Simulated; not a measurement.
Computed results, one entry a study.

### I4/m (COD entry) Ti5Te4, size series (36 atoms): support functions against a reference

The cell holds 36 atoms: 20 Ti and 16 Te. Cell: a = 10.164 Å, b = 10.164 Å, c = 7.544 Å, α = 90.0°, β = 90.0°, γ = 90.0°. It derives from Ti5Te4 (I4/m, COD entry), repeated 1×1×2. I4/m (COD entry) Ti5Te4 (cell 10.16, 10.16, 3.772, 90, 90, 90), 1 x 1 x 2 conventional cells; every coordinate displaced by a Gaussian of 0.05 A.

```yaml
method: Kohn-Sham DFT, PBE, PAW (set soft_2), plane waves (and 3 further levels or steps)
program: unnamed code
settings_of_one_run: cutoff 420 eV, 1×1×2 k-mesh, Gaussian occupations, smearing width 0.05 eV, threads 4, repeats 1×1×1, PAW set soft 2
cost: 11 runs, 23 min in all on 4 threads of Arm Neoverse V2, shared host (the runs of this entry)
notes: The main run has no spin polarisation, so moments on Ti can’t form in it, and no Hubbard term. No spin–orbit coupling is included, so levels derived from the heavy atoms are approximate.
free_energy_per_atom: -4491.5662 eV/atom
density: 6.39 g/cm³
pressure: 1.2 GPa
r_m_s_force_component: 0.4765 eV/Å
wall_time_of_the_11_dft_runs: 23 min
```

Against plane waves at 750 eV, the forces differ by 0.46 meV/Å (0.097 %) with support functions medium, and by 0.05 meV/Å in the closest run (support functions high). At 36 atoms the fastest of the runs at a preset level, support functions low, takes 2.7 times the time of plane waves, in 12 SCF cycles against 11.

[Logs are printed without paths, hosts, clocks, repeated set-up lines and the standing remarks that a program may print on its own settings, such as how far it seeks lower states.]

[Hosts, paths, dates, database ids (printed as entryN), source tags and the programs' standing remarks are cut or masked in the printed files.]
